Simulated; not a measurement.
# Bilayer HfNCl: surface electronic structure, part 2 of 2

How far below the vacuum do the levels of bilayer HfNCl lie, and where along the normal do they sit?

DFT, PBEsol, plane-wave PAW, default files, scalar-relativistic (the session's first sound run).

So far: Set-up; Bands by layer.

### 2. Bands by layer (continued)

Maxima picked by a test of local sharpness, so broad peaks and shoulders can be missing; peaks within 0.45 eV of a curve's cut are left out. Valence peaks, by row:

```tsv
photon energy (eV)	binding energy (eV)	height (% of the maximum within 13 eV)	main shell	its share (%)
21.2	3.708	100	Cl 3p	44.45
21.2	1.857	84.61	Cl 3p	51.48
60	14.51	25.76	Cl 3s	84.45
60	12.76	25.64	N 2s	61.49
60	10.81	100	Hf 4f	96.16
60	3.757	64.23	N 2p	41.16
60	1.808	57.57	N 2p	46.82
1487	10.81	100	Hf 4f	99.85
5415	14.56	11.22	Cl 3s	84.76
5415	10.81	100	Hf 4f	99.38
5950	14.56	12.76	Cl 3s	85.62
5950	10.81	100	Hf 4f	99.3
```

The planar mean, electrostatic potential oscillates, so the rows of the table below give means over windows of 2.28 Å about each position, cut where the curve ends. Its maxima inside the range that stand out by 2 % of the span (Å: eV): 8.7: -1.67, 11.0: 1.08, 13.2: -1.74, 15.4: 5.83, 17.5: -1.74, 19.8: 1.08, 22.1: -1.67. Its minima: 8.0: -5.26, 10.0: -14.4, 11.9: -14.4, 13.9: -5.37, 16.8: -5.37, 18.8: -14.4, 20.8: -14.4, 22.8: -5.26.

From the valence-band maximum. Planar mean, electrostatic potential against z; means over each step:

z (Å), planar mean, electrostatic potential (eV) and a bar from the least value:
```
     1.14        6.6 ##############################
     3.42        6.6 ##############################
     5.70        6.4 ##############################
     7.98       -2.2 ############
    10.26       -7.0 ##
    12.54       -7.8 
    14.82        1.5 ###################
    17.10       -3.4 #########
    19.38       -7.0 ##
    21.66       -7.4 #
    23.94        2.9 ######################
    26.22        6.6 ##############################
    28.50        6.6 ##############################
```

The intensity has structure finer than the step of the table below, so its rows give means over 1 eV, whole bins alone (the curve runs from -17.1 to 1.47 eV). Peaks (eV: height): Cl K-beta -3.2: 99.9; Cl K-beta, E along x -3.0: 106; Cl K-beta, E along y -3.0: 106; Cl K-beta, E along z -3.9: 98.6, -2.0: 95.8; Cl L2,3 -14.5: 99.9.

Shapes are the site's partial DOS without matrix elements, which overweights lines from ligand s bands. The intensity by emission energy less the core level's binding energy, zero at the valence-band maximum; means over each step; 7 of 10 lines; values in % of the unpolarised maximum:

```tsv
emission energy less the core level's binding energy (eV)	Cl K-beta	Cl K-beta, E along x	Cl K-beta, E along y	Cl K-beta, E along z	Cl L2,3	Hf L-beta5	N K
-16	0.360	0.332	0.332	0.416	6.49	16.7	0.109
-15	0.612	0.505	0.505	0.824	54.5	22.2	0.362
-14	0.645	0.538	0.538	0.857	42.9	27.8	0.390
-13	0.669	0.629	0.629	0.748	7.65	31.4	0.632
-12	0.731	0.722	0.722	0.751	1.97	31.2	0.396
-11	0.986	0.968	0.968	1.02	1.13	28.7	1.90
-10	1.15	1.12	1.12	1.19	0.606	27.3	0.655
-9	1.49	1.47	1.47	1.53	0.355	28.6	0.389
-8	2.24	2.22	2.22	2.30	0.256	33.8	0.538
-7	3.96	3.91	3.91	4.06	0.204	44.2	1.000
-6	10.4	10.4	10.4	10.3	0.246	60.7	5.43
-5	35.8	32.7	32.7	42.1	1.16	81.0	28.5
-4	85.8	82.7	82.7	91.9	1.82	96.4	68.2
-3	96.6	104	104	81.1	1.14	98.3	50.7
-2	91.5	92.2	92.2	90.3	0.429	87.6	69.5
-1	43.9	43.3	43.3	45.1	0.154	70.5	76.0
0	13.9	13.4	13.4	14.8	0.179	52.1	31.2
```

Window up to 4.5 eV. Shell moments, by row:

```tsv
element	shell	occupied states an atom	centre of occupied part (eV)	rms width of occupied part (eV)	centre up to the window's top (eV)	rms width up to the window's top (eV)
Cl	3s	1.865	-14.13	2.073	-14.02	2.483
Cl	3p	5.353	-2.948	1.282	-2.824	1.565
Hf	6s	0.4999	-9.013	5.151	-7.414	6.411
Hf	6p*	0.248	-5.7	4.794	-2.902	5.95
Hf	5d	2.512	-5.075	4.077	-1.216	5.348
Hf	4f	13.99	-10.81	0.4598	-10.81	0.4814
N	2s	1.415	-12.32	2.068	-12.08	2.849
N	2p	4.107	-2.581	1.782	-2.237	2.248
```

The spectra weight each projected shell by its atomic cross section (Dirac–Hartree–Slater) and angular factor, for unpolarised light with the analyser at 54.7° from the beam. Broadening, on top of any smearing of the DOS itself: a Gaussian of 0.6 eV and a Lorentzian of 0.2 eV plus 0.03 times the binding energy (full widths), Fermi edge at 300 K. Each atom is damped by exp[−depth/(λ cos θ)], θ = 60° from the normal, λ from the universal curve. Curves are cut 10 eV under the photon energy, above any shell that the free atom's threshold puts out of reach, or at the lower edge of the window: 9.8 eV at 21.2 eV, 17.2 eV at 60 eV, 17.2 eV at 1486.7 eV, 17.2 eV at 5414.7 eV and 17.2 eV at 5950 eV. A star in tables and legends marks shells that hold the states left over by the projection (0.3 % of the filled ones), a stand-in for orbitals that the files don't project on. Dipole terms alone, which is rough above 3 keV; no background, satellites or final-state effects.

How the area divides among the shells (%):

```tsv
shell	21.2 eV	60 eV	1486.7 eV	5414.7 eV	5950 eV
Cl 3s	0.0	8.1	2.2	9.5	10.6
Cl 3p	43.9	20.5	1.9	2.7	2.7
Hf 5d	23.6	10.0	2.3	9.1	9.8
Hf 4f	0.0	27.6	92.7	76.0	73.7
N 2s	0.0	6.4	0.7	1.7	1.8
N 2p	32.4	27.3	0.1	0.1	0.1
```

Regions along c: top from 19.8 to 26.9 Å, middle from 12.3 to 18.4 Å.

States with weight above 0.08 nearest the zero at K of the zone, within the window kept, -5.7 to 4.8 eV (levels that the program groups as degenerate share a row):

```tsv
E (eV)	weight, total	weight, top	weight, middle
-3.22	2.00	0.29	1.29
-3.17	2.00	0.79	0.33
-2.41	1.00	0.09	0.26
-2.31	2.00	0.84	0.25
-2.25	1.00	0.07	0.35
-1.42	1.00	0.35	0.09
-1.42	1.00	0.35	0.09
-1.40	2.00	0.29	0.69
-0.22	2.00	0.50	0.14
2.21	2.00	0.50	0.31
```

States with weight above 0.08 nearest the zero at Γ of the zone, within the window kept, -5.7 to 4.8 eV (levels that the program groups as degenerate share a row):

```tsv
E (eV)	weight, total	weight, top	weight, middle
-2.53	1.00	0.28	0.24
-2.08	1.00	0.22	0.45
-1.52	2.00	0.07	1.54
-1.43	2.00	0.55	0.73
-1.39	2.00	0.94	0.10
-1.36	2.00	0.45	0.93
-0.21	1.00	0.26	0.19
0.00	1.00	0.23	0.26
3.33	2.00	0.49	0.52
3.33	2.00	0.50	0.51
```

States with weight above 0.08 nearest the zero at M of the zone, within the window kept, -5.7 to 4.8 eV (levels that the program groups as degenerate share a row):

```tsv
E (eV)	weight, total	weight, top	weight, middle
-2.61	1.00	0.24	0.44
-2.47	1.00	0.30	0.38
-2.35	1.00	0.40	0.11
-2.27	1.00	0.20	0.50
-1.49	1.00	0.28	0.15
-1.32	1.00	0.21	0.26
-0.74	1.00	0.25	0.07
-0.74	1.00	0.25	0.07
-0.69	1.00	0.26	0.17
-0.59	1.00	0.24	0.19
```

The largest force component on a free atom is 0.066 eV/Å, so the geometry isn't quite at rest for these settings.

### 3. With spin–orbit coupling

This step: DFT, PBEsol, plane-wave PAW, default files, with spin-orbit coupling.

Spin–orbit coupling splits and shifts levels of heavy atoms, so the bands are solved again with spinors.

Input file input.yaml:

```yaml
crystal:
  lattice:
    - [3.5645868965, -3.0e-10, 0.0]
    - [-1.782293448, 3.0870228065, 0.0]
    - [0.0, 0.0, 30.7283645814]
  atoms:
    - { symbol: Cl, position: [0.0, 0.0, 0.7447945757] }
    - { symbol: Hf, position: [0.3333333333, 0.6666666667, 0.686839397] }
    - { symbol: "N", position: [0.6666666667, 0.3333333333, 0.6726548666] }
    - { symbol: "N", position: [0.3333333333, 0.6666666667, 0.6172085818] }
    - { symbol: Hf, position: [0.6666666667, 0.3333333333, 0.6030409618] }
    - { symbol: Cl, position: [0.0, 0.0, 0.5454709455] }
    - { symbol: Cl, position: [0.3333333333, 0.6666666667, 0.4545290545] }
    - { symbol: Hf, position: [0.6666666667, 0.3333333333, 0.3969590382] }
    - { symbol: "N", position: [0.0, 0.0, 0.3827914182] }
    - { symbol: "N", position: [0.6666666667, 0.3333333333, 0.3273451334] }
    - { symbol: Hf, position: [0.0, 0.0, 0.313160603] }
    - { symbol: Cl, position: [0.3333333333, 0.6666666667, 0.2552054243] }
kpoints:
  mp_grid: { grid: [12, 12, 1] }
  band_path:
    path:
      - [0.3333333333333, 0.3333333333333, 0.0]
      - [0.0, 0.0, 0.0]
      - [0.5, 0.0, 0.0]
      - [0.3333333333333, 0.3333333333333, 0.0]
    npoints: 20
scf:
  occupations: { method: fermi_dirac, width: 0.02 }
  n_extra_bands: 24
hamiltonian:
  xc: pbesol
  pseudopotentials: { kind: paw_fr }
output:
  forces: true
  write_potential: true
  volumetric_format: []
  fatbands: true
magnetization:
  noncollinear: true
  spin_orbit: true
```

Run with:

```console
> dft run input.yaml --threads 4 --pin off --max-ram 12288MiB --backend cpu --events-out ev --progress --plain --runs-dir out
```

Numbers of over 12 decimals in the logs are rounded to 6 here.

The program printed:

```text
[...]
non-collinear run that drives no moment, with spin-orbit: no starting moment large enough to seed its density (crystal.atoms[].spin), no starting occupations that ask for one, no magnetisation constraint and no magnetic field, so the semilocal B_xc is pinned to zero
Crystal: 12 atoms, lattice volume = 338.134 Å³
Basis set: ecut = 420 eV, 6529 PW (Γ), exchange–correlation on 48×48×432 points (8 copies of the dense FFT grid, shifted against one another)
Bands: 176, of which v1, the nominal top of the filled ones, is band 152 counted from 1 (151 counted from 0)
Symmetry: 12 space group operations + 12 with time reversal
[...]
k-points: 19 of 144
Projection manifold: j_resolved (fully-relativistic pseudo-atomic orbitals)
[...]
SCF iter   1: F=—  HF=-68258.710440 eV  |F-HF|=—  |Δ(HF+E_count)|=         —  Δρ=1.04e-1  dr2=5.24e1  dr2_m=0.00e0 (ungated)  ethr=3.10e-3  |M|=0.00e0 ∫|m|=0.00e0 μB  |m|>n=0.0e0 m-floor=0.0e0 τ_xc=0.0e0  β_m=0.30  ⟨swp⟩=6.9  Hψ=8285  notcnv=0  defer=28
[...]
spin=Noncollinear: Resta preconditioning applied to the charge; magnetization (m_x, m_y, m_z) channels mix plain (no charge-response kernel on spin).
SCF iter   2: F=—  HF=-68247.077760 eV  |F-HF|=—  |Δ(HF+E_count)|=    1.16e1  Δρ=3.90e-2  dr2=8.13e0  dr2_m=0.00e0 (ungated)  ethr=3.10e-3  |M|=0.00e0 ∫|m|=0.00e0 μB  |m|>n=0.0e0 m-floor=0.0e0 τ_xc=0.0e0  β_m=0.38  ⟨swp⟩=3.0  Hψ=3192  notcnv=0  defer=324
[...]
SCF iter  11: F=-68245.044421 eV  HF=-68245.044421 eV  |F-HF|=1.37e-8  |Δ(HF+E_count)|=   1.42e-7  Δρ=2.56e-6  dr2=1.65e-8  dr2_m=0.00e0 (ungated)  ethr=6.58e-11  |M|=0.00e0 ∫|m|=0.00e0 μB  |m|>n=0.0e0 m-floor=0.0e0 τ_xc=0.0e0  ⟨swp⟩=23.2  Hψ=16993  notcnv=0
SCF 1 converged in 11 iterations: F = -68245.044421 eV  dr2 = 1.65e-8
[...]
NSCF: frozen V_eff on 61 k-points
[...]
SCF converged after 11 iterations
Magnetization: |M| = 0.0000 μB,  M = (+0.0000, +0.0000, +0.0000) μB
Absolute magnetization: 0.0000 μB (∫|m|)
  site 0: m = (+0.0000, +0.0000, +0.0000) μB, |m| = 0.0000 μB  (R = 1.12 Å)
  site 1: m = (+0.0000, +0.0000, +0.0000) μB, |m| = 0.0000 μB  (R = 0.87 Å)
  site 2: m = (+0.0000, +0.0000, +0.0000) μB, |m| = 0.0000 μB  (R = 0.87 Å)
  site 3: m = (+0.0000, +0.0000, +0.0000) μB, |m| = 0.0000 μB  (R = 0.87 Å)
  site 4: m = (+0.0000, +0.0000, +0.0000) μB, |m| = 0.0000 μB  (R = 0.87 Å)
  site 5: m = (+0.0000, +0.0000, +0.0000) μB, |m| = 0.0000 μB  (R = 1.12 Å)
  site 6: m = (+0.0000, +0.0000, +0.0000) μB, |m| = 0.0000 μB  (R = 1.12 Å)
  site 7: m = (+0.0000, +0.0000, +0.0000) μB, |m| = 0.0000 μB  (R = 0.87 Å)
  site 8: m = (+0.0000, +0.0000, +0.0000) μB, |m| = 0.0000 μB  (R = 0.87 Å)
  site 9: m = (+0.0000, +0.0000, +0.0000) μB, |m| = 0.0000 μB  (R = 0.87 Å)
  site 10: m = (+0.0000, +0.0000, +0.0000) μB, |m| = 0.0000 μB  (R = 0.87 Å)
  site 11: m = (+0.0000, +0.0000, +0.0000) μB, |m| = 0.0000 μB  (R = 1.12 Å)
Free energy (F): -68245.044421 eV
[...]
Internal energy: -68245.044421 eV  (E = F + TS)
E sigma→0 (E₀):  -68245.044421 eV
Fermi energy:    4.907387 eV
[...]
--- Forces (eV/Å), atoms counted from 1 ---
  atom   1  Cl     0.00000000     0.00000000     0.04722386
  atom   2  Hf     0.00000000     0.00000000     0.04275673
  atom   3  N     -0.00000000     0.00000000     0.00901634
  atom   4  N      0.00000000     0.00000000     0.01291299
  atom   5  Hf    -0.00000000    -0.00000000     0.04121743
  atom   6  Cl    -0.00000000    -0.00000000     0.01139040
  atom   7  Cl     0.00000000     0.00000000    -0.01139040
  atom   8  Hf     0.00000000     0.00000000    -0.04121743
  atom   9  N     -0.00000000    -0.00000000    -0.01291299
  atom  10  N      0.00000000    -0.00000000    -0.00901634
  atom  11  Hf    -0.00000000    -0.00000000    -0.04275673
  atom  12  Cl    -0.00000000    -0.00000000    -0.04722386
  max |Σ_I F_I| component: 1.36e-16 eV/Å
--- Band table (eV; the first three rows and the last of 19) ---
  k-point 0: bands = [... 148 lower, 3.6156, 3.6156, 3.8221, 3.8221, 7.0878, 7.0878, 7.0885, 7.0885, ... 20 higher]
  k-point 1: bands = [... 148 lower, 3.6458, 3.6458, 3.7726, 3.7726, 7.1598, 7.1598, 7.1672, 7.1672, ... 20 higher]
  k-point 2: bands = [... 148 lower, 3.5613, 3.5613, 3.5842, 3.5842, 7.3040, 7.3040, 7.3391, 7.3391, ... 20 higher]
  k-point 18: bands = [... 148 lower, 3.6080, 3.6080, 3.6081, 3.6081, 6.0121, 6.0121, 6.0124, 6.0124, ... 20 higher]
```

Elapsed: 15 min, on 4 threads of Arm Neoverse V1, shared host; peak memory 5.2 GiB.

This step gave:

```
free energy                                                         : -68245.0444 eV
Fermi energy                                                        : 4.907 eV
gap on the k-mesh                                                   : 2.190 eV
gap on the path                                                     : 2.190 eV
least direct gap on the path                                        : 2.404 eV
valence top on path                                                 : 0 eV
ionisation potential, upper face                                    : 6.555 eV
upper vacuum level less the lowest empty level (Kohn–Sham affinity) : 4.365 eV
ionisation potential, lower face                                    : 6.555 eV
```

The electronic bands at the labelled points (eV, zero at the valence-band maximum; v1 is the highest filled band, c1 the lowest empty one):

```tsv
point	v4	v3	v2	v1	c1	c2	c3	c4
K	-0.21	-0.21	-0.21	-0.21	2.19	2.19	2.19	2.19
halfway	-0.58	-0.58	-0.50	-0.50	3.51	3.51	3.55	3.55
Γ	-0.21	-0.21	0.00	0.00	3.27	3.27	3.27	3.27
halfway	-0.50	-0.50	-0.44	-0.44	3.67	3.67	3.71	3.71
M	-0.65	-0.65	-0.57	-0.57	3.38	3.38	3.43	3.43
halfway	-0.43	-0.43	-0.43	-0.43	2.63	2.63	2.63	2.63
K	-0.21	-0.21	-0.21	-0.21	2.19	2.19	2.19	2.19
```

Side by side:

```tsv
quantity	this run	base run	difference
ionisation potential, upper face (eV)	6.5551	6.5599	-0.00480
upper vacuum level less the lowest empty level (Kohn–Sham affinity) (eV)	4.3651	4.3554	0.00970
gap on the k-mesh (eV)	2.1899	2.2045	-0.0146
```

On this path the gap is indirect, 2.19 eV, with the valence top at Γ and the conduction bottom at K. The least direct gap is 2.40 eV.

### 4. Summary of results

| Quantity | Value |
| --- | --- |
| ionisation potential | 6.56 eV |
| electron affinity (Kohn–Sham) | 4.36 eV |
| Hf 5d centre of the filled part above −10 eV, from the plotted curve, layer 3 | -3.17 eV |

What this shows: The valence top of bilayer HfNCl lies 6.56 eV below the vacuum and the lowest empty level 4.36 eV without spin–orbit coupling (6.56 and 4.37 eV with it). The gap on the path is indirect, from Γ to K; with spin–orbit coupling it is indirect, from Γ to K, 2.19 eV. At 21.2 eV the valence spectrum has its highest listed peaks within 9.35 eV at 1.9 eV (Cl 3p) and 3.7 eV (mixed, Cl 3p leading). At 1486.7 eV the valence spectrum has its highest listed peak within 13 eV at 10.8 eV (Hf 4f). The shell named is the one with most of the intensity, cross sections included, not always the one with most states there. In the main run, from 1486.7 eV towards hard X-rays the Cl 3s share grows by 8 points, as its cross section falls more slowly with photon energy than those of the shells it gains on. With spin-orbit coupling on, the ionisation potential stays within 0.02 eV. The structure comes from a computed Materials Project entry, not from a measurement. The in-plane lattice is the parent's, not this functional's own, and band edges are sensitive to such strain. Semilocal functionals put filled localised shells such as Hf 4f too near the top of the filled states. The affinity uses the Kohn–Sham gap, which is too small, so the true affinity is lower and the true ionisation potential usually higher.

[Logs are printed without paths, hosts, clocks, repeated set-up lines and the standing remarks that a program may print on its own settings, such as how far it seeks lower states.]

[Hosts, paths, dates, database ids (printed as entryN), source tags and the programs' standing remarks are cut or masked in the printed files.]

[Maps of the electrostatic potential energy from the program leave out the sawtooth potential of an applied field or a dipole correction, so their vacuum need not be flat; work functions include it.]
